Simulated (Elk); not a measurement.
# Which kernel shows the exciton? All-electron spectra of TlCl (Pm-3m), part 2 of 2

Can a cheap TDDFT kernel stand in for the Bethe-Salpeter equation in TlCl (Pm-3m)?

Elk 11.2.3 (patched build); PBE with a scissors shift, linear response and BSE, all-electron APW+lo. Known limits of the many-body steps: not at the basis limit; coarse k mesh; bindings not settled in the k mesh.

So far. Step 7 (Bootstrap kernel): ε(0) = 5.07, tallest peak 11.3 at 6.07 eV. Step 8 (Adiabatic LDA kernel): ε(0) = 4.68, tallest peak 10.9 at 6.22 eV.

The database entry behind the starting cell differs from later determinations by our own check (0.1 to 0.3 % short, probably kX units), so it need not match the best structure at ambient conditions.

## Step 10: BSE

Level of this step: Bethe-Salpeter equation on PBE with a scissors shift, all-electron APW+lo (Elk).

Light makes an electron and a hole together. The Bethe-Salpeter equation adds their screened attraction and their exchange, in a window of bands around the gap.

The input, elk.in:

```
tasks
  185
  186
  187

xctype
  20

rgkmax
  8.5

gmaxvr
  18.0

lmaxapw
  10

lmaxo
  8

nxlo
  2

lorbcnd
  .true.

autolinengy
  .true.

tshift
  .false.

ngridk
  4 4 4

vkloff
  0.05 0.15 0.25

nempty
  10

swidth
  0.00551

scissor
  0.03717

gmaxrf
  2.5

wplot
  241 100 0
  0.0 0.4444

optcomp
  1 1
  2 2
  3 3

nvbse
  3

ncbse
  3

sppath
  './'

avec
  7.2452099618 0.0000000000 0.0000000000
  0.0000000000 7.2452099618 0.0000000000
  0.0000000000 0.0000000000 7.2452099618

atoms
  2
  'Tl.in'
  1
  0.0000000000 0.0000000000 0.0000000000
  'Cl.in'
  1
  0.5000000000 0.5000000000 0.5000000000
```

On the command line:

```bash
OMP_NUM_THREADS=4 elk > log
```

Numbers of over 12 decimals in the logs are rounded to 6 here.

Output:

```text
┌─────────────────────────────────┐
│ Elk code version 11.2.3 started │
└─────────────────────────────────┘

Info(readinput): the functional depends on the density's gradient
 muffin-tin radial points multiplied by    2.00000
 (not where nrmtscf is given)

┌────────────────────┐
│ Current task : 185 │
└────────────────────┘

Info(writehmlbse): setting up BSE Hamiltonian matrix
Info(hmlxbse): 1 of 64 k-points
Info(hmlxbse): 2 of 64 k-points
[... further progress lines ...]

Info(writehmlbse): BSE Hamiltonian matrix written to HMLBSE.OUT

┌────────────────────┐
│ Current task : 186 │
└────────────────────┘
Info(writeevbse): diagonalising the BSE Hamiltonian matrix

Info(writeevbse):
 BSE eigenvectors and eigenvalues written to EVBSE.OUT
 BSE eigenvalues written to EIGVAL_BSE.OUT

┌────────────────────┐
│ Current task : 187 │
└────────────────────┘

Info(dielectric_bse):
 dielectric tensor written to EPSILON_BSE_ij.OUT
 for components
  i = 1, j = 1
  i = 2, j = 2
  i = 3, j = 3

┌──────────────────┐
│ Elk code stopped │
└──────────────────┘
```

Wall time 47 s (4 threads of Arm Neoverse V1, shared host); peak memory 0.16 GiB.

ε(0) = 4.83, tallest peak 13.8 at 4.97 eV; lowest state 2.858 eV.

The ε₂, BSE has structure finer than the step of the table below, so its rows give means over 0.25 eV, whole bins alone (the curve runs from 0 to 12.0 eV). Peaks (eV: height): 2.910: 4.34, 3.914: 7.25, 4.968: 13.8.

Broadening 0.15 eV; scissors 1.01 eV from TB09; shifted mesh; transition window only; mean of xx, yy and zz. Limits: finite bands, cutoff and mesh; coarse k mesh; exciton not shown settled in the k mesh. Table of ε₂, BSE by photon energy; means over each step:

```
photon energy (eV)  ε₂, BSE
              0.25   0.0143
              0.50   0.0294
              0.75   0.0461
              1.00   0.0656
              1.25   0.0896
              1.50    0.121
              1.75    0.167
              2.00    0.241
              2.25    0.387
              2.50    0.805
              2.75     2.64
              3.00     3.45
              3.25     1.52
              3.50     1.59
              3.75     4.23
              4.00     6.49
              4.25     4.29
              4.50     6.46
              4.75     11.3
              5.00     13.2
              5.25     9.98
              5.50     9.54
              5.75     7.93
              6.00     5.43
              6.25     3.25
              6.50     3.24
              6.75     4.18
              7.00     3.21
              7.25     2.01
              7.50     1.25
              7.75     1.43
              8.00     2.11
              8.25     1.65
              8.50     1.28
              8.75     1.20
              9.00    0.823
              9.25    0.513
              9.50    0.334
              9.75    0.229
             10.00    0.149
             10.25    0.101
             10.50   0.0785
             10.75   0.0668
             11.00   0.0645
             11.25   0.0744
             11.50   0.0540
             11.75   0.0412
```

## Step 11: BSE, triplet (no exchange term)

elk.in, as its differences from that of step 10:

```diff
@@ -65,2 +65,5 @@
 
+hxbse
+  .false.
+
 sppath
```

On the command line:

```bash
OMP_NUM_THREADS=4 elk > log
```

Output:

```text
┌─────────────────────────────────┐
│ Elk code version 11.2.3 started │
└─────────────────────────────────┘

Info(readinput): the functional depends on the density's gradient
 muffin-tin radial points multiplied by    2.00000
 (not where nrmtscf is given)

┌────────────────────┐
│ Current task : 185 │
└────────────────────┘

Info(writehmlbse): setting up BSE Hamiltonian matrix
Info(hmldbse): 1 of 64 k-points
Info(hmldbse): 2 of 64 k-points
[... further progress lines ...]

Info(writehmlbse): BSE Hamiltonian matrix written to HMLBSE.OUT

┌────────────────────┐
│ Current task : 186 │
└────────────────────┘
Info(writeevbse): diagonalising the BSE Hamiltonian matrix

Info(writeevbse):
 BSE eigenvectors and eigenvalues written to EVBSE.OUT
 BSE eigenvalues written to EIGVAL_BSE.OUT

┌────────────────────┐
│ Current task : 187 │
└────────────────────┘

Info(dielectric_bse):
 dielectric tensor written to EPSILON_BSE_ij.OUT
 for components
  i = 1, j = 1
  i = 2, j = 2
  i = 3, j = 3

┌──────────────────┐
│ Elk code stopped │
└──────────────────┘
```

Elapsed: 38 s, on 4 threads; peak memory 0.15 GiB.

The lowest triplet lies at 2.829 eV; without spin-orbit coupling triplets are dark, so no spectrum is read.

## Step 12: BSE, no direct term

elk.in, as its differences from that of step 11:

```diff
@@ -65,3 +65,3 @@
 
-hxbse
+hdbse
   .false.
```

On the command line:

```bash
OMP_NUM_THREADS=4 elk > log
```

Output:

```text
┌─────────────────────────────────┐
│ Elk code version 11.2.3 started │
└─────────────────────────────────┘

Info(readinput): the functional depends on the density's gradient
 muffin-tin radial points multiplied by    2.00000
 (not where nrmtscf is given)

┌────────────────────┐
│ Current task : 185 │
└────────────────────┘

Info(writehmlbse): setting up BSE Hamiltonian matrix
Info(hmlxbse): 1 of 64 k-points
Info(hmlxbse): 2 of 64 k-points
[... further progress lines ...]

Info(writehmlbse): BSE Hamiltonian matrix written to HMLBSE.OUT

┌────────────────────┐
│ Current task : 186 │
└────────────────────┘
Info(writeevbse): diagonalising the BSE Hamiltonian matrix

Info(writeevbse):
 BSE eigenvectors and eigenvalues written to EVBSE.OUT
 BSE eigenvalues written to EIGVAL_BSE.OUT

┌────────────────────┐
│ Current task : 187 │
└────────────────────┘

Info(dielectric_bse):
 dielectric tensor written to EPSILON_BSE_ij.OUT
 for components
  i = 1, j = 1
  i = 2, j = 2
  i = 3, j = 3

┌──────────────────┐
│ Elk code stopped │
└──────────────────┘
```

The job ended after 12 s (4 threads; peak memory 0.16 GiB; 57 s of CPU time).

ε(0) = 3.99, tallest peak 10.6 at 6.47 eV; lowest state 3.381 eV.

## Step 13: BSE, fewer transitions

elk.in, as its differences from that of step 12:

```diff
@@ -60,9 +60,6 @@
 nvbse
-  3
+  2
 
 ncbse
-  3
-
-hdbse
-  .false.
+  2
```

On the command line:

```bash
OMP_NUM_THREADS=4 elk > log
```

Output:

```text
┌─────────────────────────────────┐
│ Elk code version 11.2.3 started │
└─────────────────────────────────┘

Info(readinput): the functional depends on the density's gradient
 muffin-tin radial points multiplied by    2.00000
 (not where nrmtscf is given)

┌────────────────────┐
│ Current task : 185 │
└────────────────────┘

Info(writehmlbse): setting up BSE Hamiltonian matrix
Info(hmlxbse): 1 of 64 k-points
Info(hmlxbse): 2 of 64 k-points
[... further progress lines ...]

Info(writehmlbse): BSE Hamiltonian matrix written to HMLBSE.OUT

┌────────────────────┐
│ Current task : 186 │
└────────────────────┘
Info(writeevbse): diagonalising the BSE Hamiltonian matrix

Info(writeevbse):
 BSE eigenvectors and eigenvalues written to EVBSE.OUT
 BSE eigenvalues written to EIGVAL_BSE.OUT

┌────────────────────┐
│ Current task : 187 │
└────────────────────┘

Info(dielectric_bse):
 dielectric tensor written to EPSILON_BSE_ij.OUT
 for components
  i = 1, j = 1
  i = 2, j = 2
  i = 3, j = 3

┌──────────────────┐
│ Elk code stopped │
└──────────────────┘
```

Run time: 30 s. Hardware: 4 threads; peak memory 0.15 GiB.

ε(0) = 4.03, tallest peak 11.9 at 4.97 eV; lowest state 2.860 eV.

## Step 14: BSE, beyond Tamm-Dancoff

elk.in, as its differences from that of step 13:

```diff
@@ -60,6 +60,9 @@
 nvbse
-  2
+  3
 
 ncbse
-  2
+  3
+
+bsefull
+  .true.
```

On the command line:

```bash
OMP_NUM_THREADS=4 elk > log
```

Output:

```text
┌─────────────────────────────────┐
│ Elk code version 11.2.3 started │
└─────────────────────────────────┘

Info(readinput): the functional depends on the density's gradient
 muffin-tin radial points multiplied by    2.00000
 (not where nrmtscf is given)

┌────────────────────┐
│ Current task : 185 │
└────────────────────┘

Info(writehmlbse): setting up BSE Hamiltonian matrix
Info(hmlxbse): 1 of 64 k-points
Info(hmlxbse): 2 of 64 k-points
[... further progress lines ...]

Info(writehmlbse): BSE Hamiltonian matrix written to HMLBSE.OUT

┌────────────────────┐
│ Current task : 186 │
└────────────────────┘
Info(writeevbse): diagonalising the BSE Hamiltonian matrix

Info(writeevbse):
 BSE eigenvectors and eigenvalues written to EVBSE.OUT
 BSE eigenvalues written to EIGVAL_BSE.OUT

┌────────────────────┐
│ Current task : 187 │
└────────────────────┘

Info(dielectric_bse):
 dielectric tensor written to EPSILON_BSE_ij.OUT
 for components
  i = 1, j = 1
  i = 2, j = 2
  i = 3, j = 3

┌──────────────────┐
│ Elk code stopped │
└──────────────────┘
```

The job ended after 82 s (4 threads; peak memory 0.18 GiB).

ε(0) = 4.83, tallest peak 13.8 at 4.97 eV; lowest state 2.857 eV.

## Step 15: BSE, a keyword of another program

elk.in, as its differences from that of step 14:

```diff
@@ -65,4 +65,4 @@
 
-bsefull
-  .true.
+nbandso
+  4
```

On the command line:

```bash
OMP_NUM_THREADS=4 elk > log
```

Output:

```text
┌─────────────────────────────────┐
│ Elk code version 11.2.3 started │
└─────────────────────────────────┘

Error(readinput): invalid block name : nbandso
```

Wall time 0.01 s (4 threads); peak memory 0.05 GiB.

The run stopped with an error after 0.01 s.

The program's words: Error(readinput): invalid block name : nbandso

The fault put into this input: a keyword that this program doesn't know.

## Step 16: The spectra together

All on the shifted 4×4×4 mesh, broadened by 0.15 eV. Times are wall times on 4 threads of Arm Neoverse V1, shared host, good to a factor of about two. BSE times leave out the screening step.

```
                          level  ε(0)  tallest peak (eV)  height  lowest state (eV)  binding (eV)   time
          independent particles  5.13               6.17    12.8                  -             -  2.3 s
          RPA with local fields  4.49               6.22    10.2                  -             -  5.8 s
               bootstrap kernel  5.07               6.07    11.3                  -             -  5.8 s
           adiabatic LDA kernel  4.68               6.22    10.9                  -             -  8.2 s
                            BSE  4.83               4.97    13.8              2.858         0.508   47 s
BSE, triplet (no exchange term)     -                  -       -              2.829         0.537   38 s
            BSE, no direct term  3.99               6.47    10.6              3.381        -0.015   12 s
         BSE, fewer transitions  4.03               4.97    11.9              2.860         0.507   30 s
       BSE, beyond Tamm-Dancoff  4.83               4.97    13.8              2.857         0.509   82 s
```

## Step 17: Results

- PBE gap: 2.08 eV
- TB09 gap: 3.09 eV (loop not fully converged; the shift rests on it)
- lowest exciton, BSE: 2.86 eV (not settled in the k mesh)
- kernel nearest to BSE: bootstrap kernel

**Reading.** Judged by the weight under ε₂ up to 1 eV above the direct gap, bootstrap kernel comes nearest to BSE (52 % of it); the others hold 35 % (independent particles), 33 % (adiabatic LDA kernel) and 33 % (RPA with local fields). BSE puts the lowest exciton at 2.86 eV, 0.51 eV under the least direct gap on this mesh; one mesh cell's Coulomb term is 0.59 eV, so the binding is not shown settled. Local fields lower ε(0) from 5.13 to 4.49. BSE gives 4.83 from its narrow window of bands, against 3.99 without the direct term. No kernel puts its tallest peak under the direct gap; smaller peaks under it are not judged by this test. The variant «triplet (no exchange term)» moves the lowest state by −0.029 eV. The variant «no direct term» moves the lowest state by +0.523 eV. The variant «fewer transitions» moves the lowest state by +0.002 eV. The variant «beyond Tamm-Dancoff» moves the lowest state by under 1 meV. The mesh is coarse, so peak shapes are jagged and only trends between levels carry over. The shifted mesh breaks the symmetry, so axes that should agree can differ.

[Paths, hosts, dates, memory and timing lines, banners, echoed tables and standing remarks are left out of the program output.]

[Logs are printed without paths, hosts, clocks, repeated set-up lines and the standing remarks that a program may print on its own settings, such as how far it seeks lower states.]

[Runs of the session that timed out or met a known fault of the program may be left out.]

[Hosts, paths, dates, database ids (printed as entryN), source tags and the programs' standing remarks are cut or masked in the printed files.]
